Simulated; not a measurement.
## AlN (P6_3mc): Mg_Al-H, q = 0

Wanted: the geometry of Mg_Al-H at charge 0 in AlN (P6_3mc), and the states that it brings. We take a cell of 96 host atoms with 1 Mg put on a site of the host and 1 H added.

Program: an electronic-structure code. Level of theory: plane-wave PAW DFT, LDA; relaxation and single points of a defect supercell. Results are calculated unless marked as measured.

## Step 1: The structure

The cell holds 97 atoms: 47 Al, 48 N, 1 Mg and 1 H. Cell: a = 10.700 Å, b = 10.700 Å, c = 9.887 Å, α = 90.0°, β = 90.0°, γ = 120.0°. It derives from AlN (space group P6_3mc). Nearest the centre at fractional (0.667, 0.667, 0.500): Mg77 at 0.00 Å, N82 at 1.88 Å, N84 at 1.88 Å, N83 at 1.88 Å, N92 at 1.89 Å, H97 at 2.90 Å, Al73 at 3.05 Å, Al75 at 3.05 Å.

Known beforehand: the electronic dielectric constant, (4.45, 4.45, 4.68), and the static one, (7.99, 7.99, 9.48), computed on the host (DFPT, PBEsol, on the LDA cell), and a cell off the functional's own equilibrium shifts the ionic part.

The cell's shortest repeat is 9.9 Å.

## Step 2: Geometry, LDA

Each atom starts 0.05 Å or so off its site in a random direction: a symmetric start keeps its symmetry, and would miss off-centre moves and Jahn–Teller distortions. Forces are taken at the zone centre alone.

Contents of q0.relax_smeared/input.yaml:

```yaml
crystal:
  lattice:
    - [4.63311296, 2.67492902, 0.0]
    - [-4.63311296, 2.67492902, 0.0]
    - [0.0, 0.0, 4.94343938]
  atoms:
    - { symbol: Al, position: [0.0, 0.33333333, 0.50002017] }
    - { symbol: Al, position: [0.33333333, 0.0, 0.50002017] }
    - { symbol: Al, position: [0.66666667, 0.66666667, 0.50002017] }
    - { symbol: Al, position: [0.0, 0.66666667, 1.00001607] }
    - { symbol: Al, position: [0.33333333, 0.33333333, 1.00001607] }
    - { symbol: Al, position: [0.66666667, 0.0, 1.00001607] }
    - { symbol: "N", position: [0.0, 0.66666667, 0.38197223] }
    - { symbol: "N", position: [0.33333333, 0.33333333, 0.38197223] }
    - { symbol: "N", position: [0.66666667, 0.0, 0.38197223] }
    - { symbol: "N", position: [0.0, 0.33333333, 0.88197153] }
    - { symbol: "N", position: [0.33333333, 0.0, 0.88197153] }
    - { symbol: "N", position: [0.66666667, 0.66666667, 0.88197153] }
  supercell: [2, 2, 2]
  defects:
    - { substitution: { at: 76, symbol: Mg } }
    - { interstitial: { symbol: H, position: [0.409243, 0.666666, 0.407372] } }
basis:
  ecutwfc: 420
  xc_grid: 2
hamiltonian:
  xc: lda
kpoints:
  mp_grid: { grid: [1, 1, 1] }
scf:
  occupations: { method: fermi_dirac, width: 0.01 }
  max_iter: 100
output:
  forces: true
  charged_corrections:
    epsilon: [4.45, 4.45, 4.68]
    static_epsilon: [7.99, 7.99, 9.48]
    defect_position: [0.666667, 0.666667, 0.500008]
relax:
  f_tol: 0.01
  max_steps: 80
  random_displacement: { amplitude: 0.05, seed: 6988 }
checkpoint:
  write: "../q0.relax_smeared.run"
  compress: false
  write_wavefunctions: true
  write_every: 100000
```

On the command line:

```sh
dft run input.yaml --threads 4 --pin off --max-ram 9420MiB --backend cpu --events-out ev --progress --plain --runs-dir out
```

Numbers of over 12 decimals in the logs are rounded to 6 here.

What it wrote:

```text
[... repeated set-up lines and file paths are left out, and long positions are rounded to six places ...]
Engine: dft, aarch64-unknown-linux-gnu
Pseudopotentials: kind: paw
Pseudopotential: Al, paw, valence charge 3, recommended cutoff 420 eV (normal), Al.paw
Pseudopotential: N, paw, valence charge 5, recommended cutoff 420 eV (normal), N.paw
Pseudopotential: Mg, paw, valence charge 10, recommended cutoff 420 eV (normal), Mg.paw
Pseudopotential: H, paw, valence charge 1, recommended cutoff 420 eV (normal), H.paw
Functional definition: SPW92
  exchange = slater_x
  correlation = pw_c
Crystal: 97 atoms, lattice volume = 980.244 Å³
Basis set: ecut = 420 eV, 19239 PW (Γ), exchange–correlation on 144×144×144 points (8 copies of the dense FFT grid, shifted against one another)
Bands: 293, of which v1, the nominal top of the filled ones, is band 196 counted from 1 (195 counted from 0)
Symmetry: 1 space group operations
k-points: 1
Non-local potential: Al, projectors of the file, l = 0: 2, l = 1: 2, l = 2: 1
Non-local potential: N, projectors of the file, l = 0: 2, l = 1: 2, l = 2: 1
Non-local potential: Mg, projectors of the file, l = 0: 3, l = 1: 2, l = 2: 1
Non-local potential: H, projectors of the file, l = 0: 2, l = 1: 1
PAW form: soft (Blöchl's): semilocal exchange-correlation on the pseudo side does not see the compensation charge
PAW frozen core: Al, regenerated for the run's functional, and the local potential with it (the file was generated under x = pbe(κ = 0.804, μ = 0.219515), c = pbe(β = 0.066725))
PAW frozen core: N, regenerated for the run's functional, and the local potential with it (the file was generated under x = pbe(κ = 0.804, μ = 0.219515), c = pbe(β = 0.066725))
PAW frozen core: Mg, regenerated for the run's functional, and the local potential with it (the file was generated under x = pbe(κ = 0.804, μ = 0.219515), c = pbe(β = 0.066725))
PAW one-centre angular grid: Al, 110 points (default); XC on 64 Gauss nodes
PAW one-centre angular grid: N, 110 points (default); XC on 64 Gauss nodes
PAW one-centre angular grid: Mg, 110 points (default); XC on 64 Gauss nodes
PAW one-centre angular grid: H, 110 points (default); XC on 64 Gauss nodes
Initial density: superposition of atomic densities (neutral atoms: chi_scale 0, normalization atom), corrected by the library's trained network
Initial wavefunctions: pseudopotential atomic-orbital guess
Functional: x = slater, c = lda
SCF iter   1: F=—  HF=-44111.217733 eV  |F-HF|=—  |Δ(HF+E_count)|=         —  Δρ=9.19e-3  dr2=9.78e-1  ethr=1.77e-3  ⟨swp⟩=6.0  Hψ=1333  notcnv=0  defer=44
preconditioner: auto → Resta (q_TF=auto, 2.342 Å⁻¹)  ε∞=4.2  [insulator: Δε(μ)=4.036 eV  Ē_g=13.072 eV  σ=0.010 eV  W_gap=1.00  n_scr=210 (ndim 8)  ℏωp=23.2 eV  f_vac=0.000  D(μ)=0.00/eV (n_scr^D=0)  ε∞_Penn≈4.2]
SCF iter   2: F=—  HF=-44110.916099 eV  |F-HF|=—  |Δ(HF+E_count)|=   3.02e-1  Δρ=3.21e-3  dr2=7.51e-2  ethr=2.50e-4  ⟨swp⟩=3.0  Hψ=542  notcnv=0  defer=88
SCF iter   3: F=—  HF=-44110.891305 eV  |F-HF|=—  |Δ(HF+E_count)|=   2.48e-2  Δρ=1.35e-3  dr2=1.39e-2  ethr=1.92e-5  ⟨swp⟩=3.0  Hψ=407  notcnv=0  defer=88
SCF iter   4: F=—  HF=-44110.885666 eV  |F-HF|=—  |Δ(HF+E_count)|=   5.64e-3  Δρ=1.99e-4  dr2=3.32e-4  ethr=3.56e-6  ⟨swp⟩=2.0  Hψ=406  notcnv=0  defer=88
SCF iter   5: F=—  HF=-44110.886652 eV  |F-HF|=—  |Δ(HF+E_count)|=   9.86e-4  Δρ=1.04e-4  dr2=9.87e-5  ethr=8.46e-8  ⟨swp⟩=2.0  Hψ=489  notcnv=0  defer=88
SCF iter   6: F=—  HF=-44110.886627 eV  |F-HF|=—  |Δ(HF+E_count)|=   2.49e-5  Δρ=2.08e-5  dr2=3.59e-6  ethr=2.52e-8  ⟨swp⟩=2.0  Hψ=397  notcnv=0  defer=88
SCF iter   7: F=-44110.886626 eV  HF=-44110.886626 eV  |F-HF|=2.42e-7  |Δ(HF+E_count)|=   7.28e-7  Δρ=5.89e-6  dr2=3.74e-7  ethr=6.38e-10  ⟨swp⟩=4.0  Hψ=804  notcnv=0
SCF 1 converged in 7 iterations: F = -44110.886626 eV  dr2 = 3.74e-7
  greatest PAW one-centre occupation: 1.002 electrons in one spin orbital (limit 2), on the Mg atom at site 76 (counted from 0), in its partial waves of l = 1
relax step   1: F+E_penalty+E_count = -44110.88662600 eV  Δ(F+E_penalty+E_count) = +0.000e0 eV  max|allowed force component| = 3.291e0 eV/Å  Δτ_max = 0.0000 Å  (7 SCF iters, dr2 threshold 2.50e-6 eV, accepted)
[... the SCF cycles and remarks between the steps are left out from here to the last step ...]
relax step   2: F+E_penalty+E_count = -44113.66634815 eV  Δ(F+E_penalty+E_count) = -2.780e0 eV  max|allowed force component| = 1.522e0 eV/Å  Δτ_max = 0.1288 Å  (6 SCF iters, dr2 threshold 1.00e-4 eV, accepted)
relax step   3: F+E_penalty+E_count = -44114.31198039 eV  Δ(F+E_penalty+E_count) = -6.456e-1 eV  max|allowed force component| = 6.589e0 eV/Å  Δτ_max = 0.1662 Å  (6 SCF iters, dr2 threshold 1.00e-4 eV, accepted)
relax step   4: F+E_penalty+E_count = -44114.78834082 eV  Δ(F+E_penalty+E_count) = -4.764e-1 eV  max|allowed force component| = 6.581e-1 eV/Å  Δτ_max = 0.1064 Å  (5 SCF iters, dr2 threshold 1.00e-4 eV, accepted)
relax step   5: F+E_penalty+E_count = -44114.79897754 eV  Δ(F+E_penalty+E_count) = -1.064e-2 eV  max|allowed force component| = 1.024e-1 eV/Å  Δτ_max = 0.0745 Å  (5 SCF iters, dr2 threshold 2.71e-5 eV, accepted)
relax step   6: F+E_penalty+E_count = -44114.80275040 eV  Δ(F+E_penalty+E_count) = -3.773e-3 eV  max|allowed force component| = 2.332e-2 eV/Å  Δτ_max = 0.0280 Å  (5 SCF iters, dr2 threshold 6.55e-7 eV, accepted)
SCF iter   1: F=—  HF=-44114.801866 eV  |F-HF|=—  |Δ(HF+E_count)|=         —  Δρ=1.08e-4  dr2=1.26e-4  ethr=1.61e-7  ⟨swp⟩=4.0  Hψ=677  notcnv=0  defer=88
SCF iter   2: F=—  HF=-44114.801850 eV  |F-HF|=—  |Δ(HF+E_count)|=   1.62e-5  Δρ=5.39e-5  dr2=2.86e-5  ethr=3.21e-8  ⟨swp⟩=2.0  Hψ=338  notcnv=0  defer=88
SCF iter   3: F=—  HF=-44114.802896 eV  |F-HF|=—  |Δ(HF+E_count)|=   1.05e-3  Δρ=1.76e-5  dr2=2.83e-6  ethr=7.29e-9  ⟨swp⟩=2.0  Hψ=400  notcnv=0  defer=88
SCF iter   4: F=—  HF=-44114.802895 eV  |F-HF|=—  |Δ(HF+E_count)|=   6.70e-7  Δρ=4.34e-6  dr2=1.64e-7  ethr=7.21e-10  ⟨swp⟩=2.0  Hψ=397  notcnv=0  defer=88
SCF iter   5: F=-44114.802895 eV  HF=-44114.802895 eV  |F-HF|=1.03e-8  |Δ(HF+E_count)|=   3.10e-8  Δρ=1.14e-6  dr2=1.37e-8  ethr=2.55e-11  ⟨swp⟩=4.0  Hψ=807  notcnv=0
SCF 7 converged in 5 iterations: F = -44114.802895 eV  dr2 = 1.37e-8
relax step   7: F+E_penalty+E_count = -44114.80289490 eV  Δ(F+E_penalty+E_count) = -1.445e-4 eV  max|allowed force component| = 6.212e-3 eV/Å  Δτ_max = 0.0023 Å  (5 SCF iters, accepted)
NSCF: frozen V_eff on 1 k-points
the band table was solved once a step of the walk had ended and its energy, with any forces and stress, was formed, with the checks that follow a solve (1374 applications of the Hamiltonian). They found nothing against the state; [...]
SCF converged after 5 iterations
Free energy (F): -44114.802895 eV
Harris-Foulkes:  -44114.802895 eV  (|F-HF|=1.03e-8)
Internal energy: -44114.802895 eV  (E = F + TS)
E sigma→0 (E₀):  -44114.802895 eV
Fermi energy:    9.365293 eV
--- Per-component energies (eV) ---
  E_band       = 393.132446
  E_kinetic    = 7746.830644
  E_local      = -12521.455542  (includes V_loc(G=0)·N_el)
  E_nonlocal   = 2855.353630
  E_hartree    = 4364.289835
  E_xc         = -4841.600497
  E_vxc        = -5202.404924  (∫ρ·V_xc dr)
  E_paw        = -26810.221389  (= ΣΔE_a)
  E_vpaw       = -1213.776325  (= ΣTr[D̂ρ^β])
  E_aug_tail   = 0.003163  (compensation charges beyond the density's cutoff)
  E_ewald      = -14914.614009
  E_core_change = 6.611270  (= ΣΔE_core)
  E_smearing   = -0.000000  (= −TS)
  E_closure    = -0.000000  (closes the sum)
  Σ components = -44114.802895   (vs F -44114.802895, Δ=0.00e0)
--- Forces (eV/Å), atoms counted from 1 ---
  atom   1  Al     0.00015911     0.00029027     0.00002446
  atom   2  Al    -0.00004900     0.00023609     0.00006769
  [... 70 atoms left out ...]
  atom  73  Al     0.00137510     0.00079050     0.00189393
  atom  74  Al     0.00020737    -0.00001966    -0.00010819
  atom  75  Al     0.00018520    -0.00000973     0.00025363
  [... 1 atom left out ...]
  atom  77  Mg    -0.00621191    -0.00334730    -0.00417599
  [... 4 atoms left out ...]
  atom  82  N      0.00184935     0.00141791     0.00075021
  atom  83  N      0.00034667     0.00044789     0.00016145
  atom  84  N      0.00027041     0.00007881     0.00009192
  atom  85  Al    -0.00011367     0.00006523    -0.00038700
  [... 6 atoms left out ...]
  atom  92  N      0.00035945     0.00032604     0.00108622
  [... 4 atoms left out ...]
  atom  97  H      0.00090049     0.00009878     0.00099067
  max |Σ_I F_I| component: 1.52e-5 eV/Å
--- Band table (eV) ---
  k-point 0: bands = ["-64.6731", "-32.1551", "-32.0972", "-32.0867", [... 285 left out ...] "17.5559", "17.7848", "17.8065", "17.8889"]
--- Relaxed structure (7 steps of the walk, 7 accepted, 0 SCFs on fresh bases) ---
  F+E_penalty+E_count = -44114.80289490 eV   max|allowed force component| = 6.212e-3 eV/Å
  atoms:
    - { symbol: Al, position: [0.000336, 0.166999, 0.250191] }
    - { symbol: Al, position: [0.166800, -5.0095554907439444e-5, 0.249999] }
    [... 70 atoms left out ...]
    - { symbol: Al, position: [0.502301, 0.666999, 0.235503] }
    - { symbol: Al, position: [0.667350, 0.498043, 0.249878] }
    - { symbol: Al, position: [0.836309, 0.835958, 0.249876] }
    [... 1 atom left out ...]
    - { symbol: Mg, position: [0.664798, 0.666998, 0.496546] }
    [... 4 atoms left out ...]
    - { symbol: N, position: [0.476595, 0.666999, 0.431135] }
    - { symbol: N, position: [0.665032, 0.489477, 0.436623] }
    - { symbol: N, position: [0.842556, 0.844520, 0.436623] }
    - { symbol: Al, position: [0.500445, 0.666999, 0.754342] }
    [... 6 atoms left out ...]
    - { symbol: N, position: [0.664346, 0.666999, 0.701260] }
    [... 4 atoms left out ...]
    - { symbol: H, position: [0.382949, 0.667021, 0.400537] }
```

It took 48 s on 4 threads of Arm Neoverse V1, shared host; peak memory 1.1 GiB; 3 min of CPU time.

Relaxation path:

```csv
step,energy less that of the first step (eV),largest force component (eV/Å)
1,0.0000,3.2914
2,-2.7797,1.5217
3,-3.4254,6.5890
4,-3.9017,0.6581
5,-3.9124,0.1024
6,-3.9161,0.0233
7,-3.9163,0.0062
```

The atoms that moved most (Å, from the sites as typed, ahead of the random displacement, the mean shift of all atoms taken out):

```csv
atom,dx,dy,dz,length
H97,-0.242,-0.140,-0.066,0.287
N82,-0.215,-0.124,-0.096,0.267
Al73,0.023,0.013,-0.142,0.144
Al76,-0.071,0.086,0.064,0.129
Al30,0.039,-0.105,0.064,0.129
N83,0.087,-0.066,-0.041,0.117
N84,-0.014,0.108,-0.041,0.117
N92,-0.020,-0.012,0.103,0.106
```

The largest force component ends at 0.0062 eV/Å, within the tolerance of 0.01 eV/Å. The energy fell by 3.92 eV, counted from the randomly displaced start.

Neighbours of the ideal centre at the end:

```csv
atom,distance (Å)
Mg77,0.041
N83,1.989
N92,1.990
N84,1.994
N82,2.146
Al86,3.039
Al87,3.042
N80,3.058
Al74,3.063
Al75,3.067
Al78,3.078
Al85,3.081
Al28,3.081
Al52,3.106
Al54,3.113
```

Neighbours of the added atoms: H97: N82 1.05, Al76 1.99, Al30 1.99 Å.

(Part 1 of 2 ends here.)

[Logs are printed without paths, hosts, clocks, repeated set-up lines and the standing remarks that a program may print on its own settings, such as how far it seeks lower states.]

[Hosts, paths, dates, database ids (printed as entryN), source tags and the programs' standing remarks are cut or masked in the printed files.]

[A defect's name tells the site on which it was built; relaxed atoms can leave that site.]

[For some hosts the program warned that the k-mesh of the response run may be too coarse for force constants and the static dielectric constant; such warnings are not shown here.]
